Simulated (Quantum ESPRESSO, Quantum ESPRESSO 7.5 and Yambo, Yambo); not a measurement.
## Excitons of ZrS2 (P-3m1): kernels and approximations

Aim: follow the lowest exciton of ZrS2 (P-3m1) as the mesh is refined.

Program: Quantum ESPRESSO 7.5 and Yambo 5.3.0. Level of theory: PBE and many-body steps on it, plane waves. Results are calculated unless marked as measured.

### Step 1. Set-up

It takes space group P-3m1 (No. 164, trigonal). Conventional cell: a = 3.691 Å, b = 3.691 Å, c = 6.041 Å, α = 90.00°, β = 90.00°, γ = 120.00°. Nearest to Zr lie 6 S at 2.57 Å. Nearest to S lie 3 Zr at 2.57 Å. Farther neighbours and most contacts between anions are not listed.

The cell and positions are those that the Materials Project relaxed with its own functionals (PBE, PBE+U or r2SCAN), kept fixed.

### Step 2. Empty states on the mesh, 6×6×4 mesh, 87 bands

This step: Quantum ESPRESSO 7.5; DFT, PBE, plane waves, norm-conserving pseudopotentials.

The sums over transitions need many empty states on a uniform mesh; this step solves for them.

The input, pw.in:

```
&control
  calculation = 'nscf'
  prefix = 'x'
  outdir = 'o'
  pseudo_dir = 'pseudo'
/
&system
  ibrav = 0
  nat = 3
  ntyp = 2
  ecutwfc = 58.0
  nbnd = 87
  force_symmorphic = .true.
/
&electrons
  conv_thr = 1e-9
  electron_maxstep = 80
  diago_full_acc = .true.
  diago_thr_init = 5e-6
/
ATOMIC_SPECIES
  Zr 91.224 Zr.upf
  S 32.06 S.upf
CELL_PARAMETERS angstrom
  3.6913825498 0.0000000000 0.0000000000
  -1.8456912749 3.1968310632 0.0000000000
  0.0000000000 0.0000000000 6.0410770100
ATOMIC_POSITIONS crystal
  Zr 0.0000000000 0.0000000000 0.0000000000
  S 0.6666666667 0.3333333333 0.7620900300
  S 0.3333333333 0.6666666667 0.2379099700
K_POINTS automatic
  6 6 4 0 0 0
```

On the command line:

```
OMP_NUM_THREADS=1 mpirun -n 4 pw.x -nk 4 -in pw.in > pw.out
```

Output:

```text
Program PWSCF v.7.5 starts

     This program is part of the open-source Quantum ESPRESSO suite
     for quantum simulation of materials; please cite
         "P. Giannozzi et al., J. Phys.:Condens. Matter 21 395502 (2009);
         "P. Giannozzi et al., J. Phys.:Condens. Matter 29 465901 (2017);
         "P. Giannozzi et al., J. Chem. Phys. 152 154105 (2020);
     in publications or presentations arising from this work. More details at

     Atomic positions and unit cell read from directory:
     o/x.save/

     Message from routine setup:
[...]
47.7009  48.0499  48.6185  48.6248  50.9521  50.9521  51.0266  51.0266
    52.2101  52.2101  52.7118  52.8142  52.8142  53.5921  53.8498  55.7779
    55.8042  56.0737  56.0737  56.4070  56.4070  57.0457  58.0003

          k = 0.0000 0.1925 0.0000 (  3585 PWs)   bands (ev):

     [... further k-points ...]

     highest occupied, lowest unoccupied level (ev):     6.4410    7.5104

     XML data file, pseudopotentials, collected wavefunctions

=------------------------------------------------------------------------------=
   JOB DONE.
=------------------------------------------------------------------------------=
```

The job ended after 18 s (4 MPI ranks of Arm Neoverse V1, shared host; peak memory 0.31 GiB; 70 s of CPU time).

Numbers from this step:

| Quantity | Value |
| --- | --- |
| gap | 1.069 eV |
| k of the valence top | 0, 0, 0 |
| k of the conduction bottom | 0, -0.5, -0.5 |
| least direct gap | 1.628 eV |
| k points computed | 24 |
| lowest point of the top converged band, above the valence top | 50.8490 eV |

On this mesh the gap is 1.069 eV.

The density comes from a self-consistent run that is not shown.

### Step 3. Conversion and set-up

This step: Yambo 5.3.0; conversion and set-up on PBE, plane waves, norm-conserving pseudopotentials.

The states are converted to the many-body program's format and the q mesh is built.

On the command line:

```
(cd o/x.save; p2y > p2y.log; mv SAVE ../..); yambo > setup.log
```

Output:

```text
 Yambo, version 5.3.0

 [02] CORE Variables Setup
 =========================

  [02.01] Unit cells
  ==================

  Cell kind             :  HCP
  Atoms in the cell     :  Zr  S
  number of Zr atoms    :  1
  number of S  atoms    :  2

  List of atomic masses
  Mass of Zr    :  91.22400
  Mass of S     :  32.06000

  List of atomic coordinates    : [cc]
  Zr1       :  0.000000  0.000000  0.000000  order 1
  S1       :  3.487851  2.013712  8.700005  order 2
  S2       : -0.34879E-09   4.0274       2.7160      order 3

[...]
Q [ 1]         [rlu]:  0.000000  0.000000  0.000000
 Q [ 2]         [rlu]:  0.000000  0.000000  0.250000
 Q [ 3]         [rlu]:  0.000000  0.000000 -0.500000
[...]
Q [ 8]         [rlu]: -0.18989E-17  0.33333      0.25000
 Q [ 9]         [rlu]: -0.18989E-17  0.33333     -0.50000
 Q [10]         [rlu]:  0.28483E-17 -0.50000       0.0000
     [... 12 further rows ...]
 Q [23]         [rlu]: -0.18989E-17  0.33333     -0.25000
 Q [24]         [rlu]: -0.166667  0.500000 -0.250000

  [03.01] X indexes
  =================

   [03.01.01] Sigma indexes
   ========================

 [06] Game Over & Game summary
```

### Step 4. Screening and self-energy, 6×6×4 mesh, 87 bands, screening to 95.2 eV

Now the one-shot GW correction: screening in the RPA, then the self-energy of the levels asked for.

This step: G0W0 on PBE, plane waves, norm-conserving pseudopotentials.

The input, gw1.in:

```
HF_and_locXC
gw0
dyson
ppa
em1d
rim_cut
RandQpts= 1000000
RandGvec= 1 RL
EXXRLvcs= 58 Ry
VXCRLvcs= 232 Ry
Chimod= "HARTREE"
% BndsRnXp
 1 | 87 |
%
NGsBlkXp= 7 Ry
% LongDrXp
 1 | 1 | 1 |
%
% GbndRnge
 1 | 87 |
%
DysSolver= "n"
ExtendOut
PPAPntXp= 27.21138 eV
% QPkrange
 1 | 24 | 7 | 15 |
%
```

On the command line:

```
OMP_NUM_THREADS=1 mpirun -n 4 yambo -F gw1.in -J gw1 -C gw1 > gw1.log
```

Output:

```text
 Yambo, version 5.3.0

 [02] CORE Variables Setup
 =========================

  [... cell, symmetries and grids as in the set-up ...]

  [02.05] Energies & Occupations
  ==============================

  [X] === General ===
  [X] Electronic Temperature                        :  0.000000  0.000000 [eV K]
  [X] Bosonic    Temperature                        :  0.000000  0.000000 [eV K]
  [X] Finite Temperature mode                       : no
  [X] El. density                                   :  0.33666E+24 [cm-3]
[...]
Sx RL components                                 :   3657

   QP @ state[ 1 ] K range                          :   1  24
   QP @ state[ 1 ] b range                          :   7  15
   GF energies kind                                 : Perdew, Burke & Ernzerhof(X)+Perdew, Burke & Ernzerhof(C)
   GF WF`s kind                                     : Perdew, Burke & Ernzerhof(X)+Perdew, Burke & Ernzerhof(C)
   Xs energies kind                                 : Perdew, Burke & Ernzerhof(X)+Perdew, Burke & Ernzerhof(C)
   Xs WF`s kind                                     : Perdew, Burke & Ernzerhof(X)+Perdew, Burke & Ernzerhof(C)

 [11] Game Over & Game summary
```

Numbers from this step:

```yaml
g0w0_gap_on_the_mesh: 2.086 eV
starting_gap_on_the_mesh: 1.069 eV
k_of_the_valence_top: 0, 0.1667, 0
k_of_the_conduction_bottom: 0, -0.5, -0.5
least_direct_g0w0_gap_on_the_computed_points: 2.811 eV
```

The gap on the mesh goes from 1.07 eV to 2.09 eV, a correction of +1.02 eV.

The gap opens by 1.016 eV; the next steps shift the empty bands rigidly by 1.225 eV, the correction at the start's least direct gap.

### Step 5. Excitons

Light makes an electron and a hole together. The Bethe-Salpeter equation adds their screened attraction and their exchange, in a window of bands around the gap.

This step: Bethe-Salpeter equation on PBE with a scissors shift, plane waves, norm-conserving pseudopotentials.

The input, bse3.in:

```
optics
bss
bse
em1s
dipoles
rim_cut
RandQpts= 1000000
RandGvec= 1 RL
Chimod= "HARTREE"
BSKmod= "SEX"
BSEmod= "resonant"
BSSmod= "d"
BSENGexx= 30 Ry
BSENGBlk= 6 Ry
% BSEQptR
 1 | 1 |
%
% BSEBands
 7 | 17 |
%
% BEnRange
 0 | 8 | eV
%
% BDmRange
 0.1 | 0.1 | eV
%
BEnSteps= 161
% BLongDir
 1 | 0 | 0 |
%
% BndsRnXs
 1 | 46 |
%
NGsBlkXs= 6 Ry
% LongDrXs
 1 | 1 | 1 |
%
% KfnQP_E
 1.225 | 1.0 | 1.0 |
%
WRbsWF
```

On the command line:

```
OMP_NUM_THREADS=1 mpirun -n 4 yambo -F bse3.in -J bse3 -C bse3 > bse3.log
```

Output:

```text
 Yambo, version 5.3.0

 [02] CORE Variables Setup
 =========================

  [... cell, symmetries and grids as in the set-up ...]

  [02.05] Energies & Occupations
  ==============================

  [X] === General ===
  [X] Electronic Temperature                        :  0.000000  0.000000 [eV K]
  [X] Bosonic    Temperature                        :  0.000000  0.000000 [eV K]
  [X] Finite Temperature mode                       : no
  [X] El. density                                   :  0.33666E+24 [cm-3]
  [X] Fermi Level                                   :  6.440968 [eV]

  [X] === Gaps and Widths ===
  [X] Conduction Band Min                           :  1.069428 [eV]
  [X] Valence Band Max                              :  0.000000 [eV]
  [X] Filled Bands                                  :  12
  [X] Empty Bands                                   :   13   87
  [X] Direct Gap                                    :  1.627830 [eV]
  [X] Direct Gap localized at k                     :  1
  [X] Indirect Gap                                  :  1.069428 [eV]
  [X] Indirect Gap between kpts                     :   1  12
  [X] Last valence band width                       :  1.702108 [eV]
  [X] 1st conduction band width                     :  1.263477 [eV]

 [03] Transferred momenta grid and indexing
 ==========================================

 [BZ sampling] Q-grid is User defined and/or read from the database

 IBZ Q-points                                      :  24
 BZ  Q-points                                      :  144

 K/Q-points units:
 rlu = crystal or reduced units; cc = cartesian coordinates; iku = interal k-units

 Q [ 1]         [rlu]:  0.000000  0.000000  0.000000
 Q [ 2]         [rlu]:  0.000000  0.000000  0.250000
 Q [ 3]         [rlu]:  0.000000  0.000000 -0.500000
 Q [ 4]         [rlu]: -0.94945E-18  0.16667       0.0000
 Q [ 5]         [rlu]: -0.94945E-18  0.16667      0.25000
 Q [ 6]         [rlu]: -0.94945E-18  0.16667     -0.50000
 Q [ 7]         [rlu]: -0.18989E-17  0.33333       0.0000
 Q [ 8]         [rlu]: -0.18989E-17  0.33333      0.25000
 Q [ 9]         [rlu]: -0.18989E-17  0.33333     -0.50000
 Q [10]         [rlu]:  0.28483E-17 -0.50000       0.0000
     [... 12 further rows ...]
 Q [23]         [rlu]: -0.18989E-17  0.33333     -0.25000
 Q [24]         [rlu]: -0.166667  0.500000 -0.250000

  [03.01] X + BSE indexes
  =======================

   [03.01.01] Sigma indexes
   ========================

 [04] Coloumb potential Random Integration (RIM)
 ===============================================

  [04.01] RIM initialization
  ==========================

  * Diagonal components only detected *

  8 x (sBL volume)        :  0.028645 [a.u.]
  sBZ random points       :  1000000
  Points outside the sBZ  :   7980387
  RL volume               :  0.515608 [a.u.]
  Integrated volume       :  0.516875 [a.u.]

  [04.02] RIM integrals
  =====================

  Gamma point sphere radius             :  0.055501 [a.u.]
  Points outside the sphere             :   800066
  [Int_sBZ(q=0) 1/q^2]*(Vol_sBZ)^(-1/3) =:  7.696735
                                 should be <:  7.795600

  Summary of Coulomb integrals for non-metallic bands |Q|[au] RIM/Bare

  Q [1] 0.100000E-4 0.987318 * Q [2] 0.137596 0.989928
  Q [4] 0.173344 1.086767 * Q [5] 0.221317 1.046913
  Q [22] 0.221317 1.047704 * Q [3] 0.275193 1.007135
  Q [13] 0.300241 1.031243 * Q [6] 0.325237 1.014072
  Q [14] 0.330269 1.023796 * Q [7] 0.346689 1.023817
  Q [23] 0.372996 1.019603 * Q [8] 0.372996 1.019297
[...]
Q [18] 0.534854 1.009849 * Q [11] 0.537929 1.011170
  Q [12] 0.588359 1.009100 * Q [19] 0.600483 1.009522
  Q [20] 0.616046 1.008866 * Q [21] 0.660538 1.007649

 [WARNING] [Xs] User bands 1-46 break level degeneracy

 [05] External/Internal QP corrections
 =====================================

 [QP_apply] Action to be applied: USER defined scissor

  [05.01]  QP corrections report
  ==============================

  [K+QP] === General ===
[...]
[K+QP] Empty Bands                                :   13   87
  [K+QP] Direct Gap                                 :  2.852830 [eV]
  [K+QP] Direct Gap localized at k                  :  1
  [K+QP] Indirect Gap                               :  2.294428 [eV]
  [K+QP] Indirect Gap between kpts                  :   1  12
  [K+QP] Last valence band width                    :  1.702108 [eV]
  [K+QP] 1st conduction band width                  :  1.263477 [eV]

  [coarse-grid] Minimum Bare Gap        [ev]:  1.069428
  [coarse-grid] Minimum Gap Correction  [ev]:  1.225000

  Eqp @ K [ 1]
  -48.96003 -27.01775 -26.86983 -26.86983 -12.52645 -11.13167  -4.15692  -2.72686
  -2.726864 -0.041589 -0.041589  0.000000  2.852830  2.852830  3.694914  6.267210
    6.26721   7.03789   7.17084  10.84408  10.84408  12.98204  14.05389  15.16726
  Eqp @ K [ 2]
  -48.96003 -27.01790 -26.86972 -26.86972 -12.44376 -11.26451  -3.79719  -2.71337
  -2.713367 -0.726711 -0.090584 -0.090584  2.840153  2.840153  3.900435  6.405907
    6.40591   7.31563   7.74608  10.93538  10.93538  11.54194  14.26108  14.26108
  Eqp @ K [ 3]
[...]
Eqp @ K [ 4]
[...]
Eqp @ K [ 5]
[...]
Eqp @ K [ 6]
[...]
Eqp @ K [ 7]
[...]
Eqp @ K [ 8]
[...]
Eqp @ K [ 9]
[...]
-2.832811 -2.140464 -1.545770 -0.418182  3.203976  3.724276  4.594625  5.701748
     [... 21 further rows ...]
  -2.348608 -2.035191 -1.862049 -1.238014  3.160312  4.131714  4.631973  6.180964
    7.31887   8.46132   9.85350  10.74698  10.90965  11.39579  12.34477  13.16674

 [06] Dipoles
 ============

  [06.01] Setup: observables and procedures
  =========================================

  [WARNING] [x,Vnl] slows the Dipoles computation. To neglect it rename the ns.kb_pp file

  [WARNING] [r,Vnl^pseudo] included in position and velocity dipoles.

  [WARNING] In case H contains other non local terms, these are neglected

 [07] Static Dielectric Matrix
 =============================

 [WR./bse3//ndb.em1s]------------------------------------------------------------
  Brillouin Zone Q/K grids (IBZ/BZ)                :   24  144   24  144
  RL vectors                                       :   4559 [WF]
  Coulomb cutoff potential                         : none
  Electronic Temperature                           :  0.000000 [K]
  Bosonic    Temperature                           :  0.000000 [K]
  Static diel. fun.  energies                      : Perdew, Burke & Ernzerhof(X)+Perdew, Burke & Ernzerhof(C)
  wavefunctions                                    : Perdew, Burke & Ernzerhof(X)+Perdew, Burke & Ernzerhof(C)
  Global Gauge                                     : length
  X matrix size                                    :  147
  X band range                                     :    1   46
  X e/h energy range                               : -1.000000 -1.000000 [eV]
  X Time ordering                                  : T
  X Hxc Kernel                                     : HARTREE
  X Drude frequency                                :  0.000000  0.000000
  X poles                                          :  100.0000 [o/o]
  RL vectors in the sum                            :   4559
  [r,Vnl] included                                 : yes
  Field direction                                  :  0.577350E-5  0.577350E-5  0.577350E-5
  BZ energy Double Grid                            : no
  BZ energy DbGd points                            : 0
  BZ Q point size factor                           : -1.000000
  X Optical Averaged directions                    : none

 [08] Bethe Salpeter Equation driver
 ===================================

  [08.01] Bethe Salpeter Equation @q1
  ===================================

   [08.01.01] Transition pre-analysis @q1
   ======================================

   [08.01.02] Transition Groups build-up @q1
   =========================================

   [BSK] Transition groups (total):   48
   [BSK] Size (resonant):   4320
   [BSK]         (total):   4320
   [BSK] N. of matrices :  1

   [08.01.03] Loading Dipoles @q1
   ==============================

   [08.01.04] Independent Particles properties @q1
   ===============================================

   ==========================================================

   [BSE] Exchange components :  1327
   [BSE] Correlation components :   147   687

    [08.01.05.01] Screened interaction header I/O
    =============================================

    [08.01.05.02] Main kernel loop
    ==============================

    [08.01.05.03] Wave-Function Phases
    ==================================

    [BSE] WF phases found       :  75.82071 [o/o]

   [08.01.06] BSE solver(s) @q1
   ============================

   [08.01.07] Diago Solver @q1
   ===========================

 [11] Game Over & Game summary
```

Numbers from this step:

```
transitions in the window                                      : 4320
direct gap of the transition levels                            : 2.853 eV
lowest state                                                   : 2.561 eV
first strong exciton (over a fiftieth of the strongest listed) : 2.582 eV
binding of the lowest state below the direct gap               : 0.2923 eV
Coulomb term of one mesh cell                                  : 0.1988 eV
```

The binding is 1.5 times the screened Coulomb term of one mesh cell (0.20 eV), so it is not shown settled.

The lowest state lies at 2.561 eV, 0.292 eV under the direct gap.

Lines within 3 meV are set at the lowest of them, and the highest group, which the list may cut short, is left out. Exciton lines, with heights relative to the strongest:

| position (eV) | lines merged | strength, relative |
| --- | --- | --- |
| 2.561 | 1 | 0.0 |
| 2.582 | 3 | 100 |
| 2.611 | 2 | 10 |
| 2.698 | 1 | 0.0 |
| 2.706 | 2 | 0.0 |
| 2.713 | 2 | 1.7 |
| 2.735 | 1 | 0.0 |
| 2.779 | 2 | 6.0 |
| 2.784 | 4 | 1.7 |
| 2.790 | 4 | 0.0 |

The ε₂ has structure finer than the step of the table below, so its rows give means over 0.2 eV, whole bins alone (the curve runs from 0 to 8 eV). Peaks (eV: height): BSE 2.60: 23.0, 3.15: 33.8, 4.90: 12.2, 5.90: 14.8, 6.80: 10.6; no electron-hole interaction 2.95: 16.0, 3.50: 36.8, 6.50: 13.2.

Field along x; broadening 0.1 eV; transition window only. Limits: finite bands, cutoff and mesh; no spin-orbit coupling; exciton not shown settled in the k mesh. ε₂ against photon energy; means over each step:

| photon energy (eV) | BSE | no electron-hole interaction |
| --- | --- | --- |
| 0.2 | 0.138 | 0.101 |
| 0.4 | 0.159 | 0.114 |
| 0.6 | 0.184 | 0.129 |
| 0.8 | 0.217 | 0.147 |
| 1.0 | 0.261 | 0.170 |
| 1.2 | 0.321 | 0.200 |
| 1.4 | 0.407 | 0.239 |
| 1.6 | 0.539 | 0.293 |
| 1.8 | 0.760 | 0.370 |
| 2.0 | 1.19 | 0.489 |
| 2.2 | 2.26 | 0.689 |
| 2.4 | 7.05 | 1.09 |
| 2.6 | 19.0 | 2.20 |
| 2.8 | 14.9 | 7.92 |
| 3.0 | 29.9 | 12.8 |
| 3.2 | 25.3 | 10.0 |
| 3.4 | 10.1 | 24.2 |
| 3.6 | 5.60 | 30.9 |
| 3.8 | 4.09 | 13.6 |
| 4.0 | 2.29 | 7.10 |
| 4.2 | 2.10 | 4.20 |
| 4.4 | 3.81 | 2.60 |
| 4.6 | 5.25 | 2.44 |
| 4.8 | 9.39 | 3.85 |
| 5.0 | 9.78 | 5.21 |
| 5.2 | 7.35 | 6.40 |
| 5.4 | 6.90 | 8.43 |
| 5.6 | 12.2 | 6.40 |
| 5.8 | 13.0 | 6.34 |
| 6.0 | 13.9 | 7.34 |
| 6.2 | 10.4 | 9.84 |
| 6.4 | 7.60 | 11.6 |
| 6.6 | 8.00 | 11.7 |
| 6.8 | 9.55 | 9.11 |
| 7.0 | 6.49 | 9.44 |
| 7.2 | 4.13 | 9.93 |
| 7.4 | 4.05 | 8.67 |
| 7.6 | 3.14 | 6.19 |
| 7.8 | 2.71 | 6.24 |

[end of part 1 of 4]

[Paths, hosts, dates, memory and timing lines, banners, echoed tables and standing remarks are left out of the program output.]

[Logs are printed without paths, hosts, clocks, repeated set-up lines and the standing remarks that a program may print on its own settings, such as how far it seeks lower states.]

[Runs of the session that timed out or met a known fault of the program may be left out.]

[Hosts, paths, dates, database ids (printed as entryN), source tags and the programs' standing remarks are cut or masked in the printed files.]
